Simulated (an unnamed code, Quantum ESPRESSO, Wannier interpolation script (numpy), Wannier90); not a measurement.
# Spin Hall response of MgPd, part 3 of 3

Wanted: a Wannier model of MgPd with spin–orbit coupling and its spin Hall conductivity.

Quantum ESPRESSO and Wannier90; PBE, plane waves, spinors with spin–orbit coupling; Wannier interpolation.

So far. Step 9 (Interpolation on dense meshes): The model follows the run's bands within 1.5 eV of the Fermi energy to 42 meV r.m.s. and 166 meV at worst, inside the 50 and 400 meV that were set as limits. Step 9 (Interpolation on dense meshes): On the meshes from coarse to fine the spin Hall component z:xy at 300 K reads 129, 172 and 145 (hbar/e) S/cm. The last step changes it by about 18 %, so the sum is not converged.

In doubt: a PseudoDojo file used here is known to give poor structures and forces, which bears on pressures, cells, forces and phonons.

### 10. Spin Hall conductivity by postw90

Level of this step: PBE plane-wave DFT on spinors with spin-orbit coupling, PseudoDojo norm-conserving fully relativistic potentials; Wannier interpolation, rigid bands, intrinsic parts (Wannier90).

postw90 gives one component by its own formula, as a check of size and sign.

w.win reads:

```
(the same file with)
berry = true
berry_task = shc
shc_method = qiao
berry_kmesh = 24 24 24
shc_alpha = 1
shc_beta = 2
shc_gamma = 3
kubo_adpt_smr = false
kubo_smr_fixed_en_width = 0.05
fermi_energy_min = 12.8946
fermi_energy_max = 14.8946
fermi_energy_step = 0.1
```

The run is started by

```console
OMP_NUM_THREADS=1 mpirun -n 4 postw90.x w > shc.out
```

The program printed:

```text
[excerpt: banners, tables of k-points and intermediate centres left out]
                                    SYSTEM
                                    ------
                              Lattice Vectors (Ang)
                    a_1     3.160000   0.000000   0.000000
                    a_2     0.000000   3.160000   0.000000
                    a_3     0.000000   0.000000   3.160000
                   Unit Cell Volume:      31.55450  (Ang^3)
                        Reciprocal-Space Vectors (Ang^-1)
                    b_1     1.988350   0.000000   0.000000
                    b_2     0.000000   1.988350   0.000000
                    b_3     0.000000   0.000000   1.988350
 *----------------------------------------------------------------------------*
 |   Site       Fractional Coordinate          Cartesian Coordinate (Ang)     |
 +----------------------------------------------------------------------------+
 | mg   1   0.00000   0.00000   0.00000   |    0.00000   0.00000   0.00000    |
 | pd   1   0.50000   0.50000   0.50000   |    1.58000   1.58000   1.58000    |
 *----------------------------------------------------------------------------*
 *-------------------------------- POSTW90 -----------------------------------*
 |  Number of Wannier Functions               :                26             |
 |  Number of electrons per state             :                 1             |
 |  Scissor shift applied to conduction bands :             0.000             |
 |  Number of valence bands                   :       not defined             |
 |  Fermi energy     :      21 steps from   12.895 to   14.895 eV             |
 |  Output verbosity (1=low, 5=high)          :                 1             |
 |  Timing Level (1=low, 5=high)              :                 1             |
[... cut ...]
 +----------------------------------------------------------------------------+
 | Completeness relation is fully satisfied [Eq. (B1), PRB 56, 12847 (1997)]  |
 +----------------------------------------------------------------------------+
 |                  b_k Vectors (Ang^-1) and Weights (Ang^2)                  |
 |                  ----------------------------------------                  |
 |            No.         b_k(x)      b_k(y)      b_k(z)        w_b           |
 |            ---        --------------------------------     --------        |
 +----------------------------------------------------------------------------+
 |                           b_k Directions (Ang^-1)                          |
 |                           -----------------------                          |
 |            No.           x           y           z                         |
 |            ---        --------------------------------                     |
 +----------------------------------------------------------------------------+
 Reading restart information from file w.chk :
 written on   at 23:56:40 ... done
 Reading overlaps from w.mmn in get_AA_R
 Reading spin matrices from w.spn in get_SS_R : Created
 Reading spin matrices from w.spn in get_SHC_R : Created
 Reading overlaps from w.mmn in get_SHC_R
 Properties calculated in module  b e r r y
   * Spin Hall Conductivity
     Qiao's SHC (Phys.Rev.B 98.214402)
     Fermi energy scan
 Calculation started
   k-points       wall      diff
 Interpolation grid: 24 24 24
 Using fixed smearing
       fixed smearing width    0.050 eV
 Output data files related to Spin Hall conductivity:
   * w-shc-fermiscan.dat
 All done: postw90 exiting
```

T = 0 K, mesh [24, 24, 24]. Table of spin Hall conductivity, z:xy by shift of the Fermi energy, zero at the Fermi energy typed for the model:

```tsv
shift of the Fermi energy (eV)	spin Hall conductivity, z:xy ((hbar/e) S/cm)
-1.000	113
-0.900	105
-0.800	89.9
-0.700	65
-0.600	-45.4
-0.500	-161
-0.400	-48.1
-0.300	-51
-0.200	567
-0.100	55.2
0.000	585
0.100	241
0.200	207
0.300	220
0.400	234
0.500	146
0.600	147
0.700	200
0.800	167
0.900	102
1.000	162
```

The scan is centred on the Fermi energy typed for the model. At zero temperature and on this coarse mesh it is a rough check: at zero shift it gives 585, and the dense sum at 300 K gave 145 for this component, at a Fermi energy moved by -206 meV. The two also damp close pairs of states differently (0.05 and 0.02 eV), which matters where spin–orbit splittings are that small.

### 11. Summary of results

| Property | Result |
| --- | --- |
| spin Hall conductivity z:xy (spin:current,field) at 300 K | 145 (hbar/e) S/cm |
| Wannier functions | 26, miss along the path 42 meV r.m.s. near the Fermi energy |

In words: The spin Hall conductivity z:xy is 145 (hbar/e) S/cm (in doubt, see below). Within ±1.0 eV this spin Hall component is largest in size, about 331, with the Fermi energy shifted by 0.10 eV; away from zero shift the mesh wasn't checked. In doubt: the spin Hall value (not converged in the mesh). Only the intrinsic part is computed; wherever there are carriers, scattering adds side-jump and skew parts of either sign.

[Logs and program files are shortened in this print: banners, set-up blocks, solver, clock and traceback lines can be left out without a mark of their own.]

[Logs are printed without paths, hosts, clocks, repeated set-up lines and the standing remarks that a program may print on its own settings, such as how far it seeks lower states.]

[Hosts, paths, dates, database ids (printed as entryN), source tags and the programs' standing remarks are cut or masked in the printed files.]

[Where a cell is said to come from a database of computed structures, the database is the Materials Project.]

[Lattice constants of own cells that a recipe calls measured were typed without a cited source.]

[This study's Quantum ESPRESSO runs used version 7.5.]
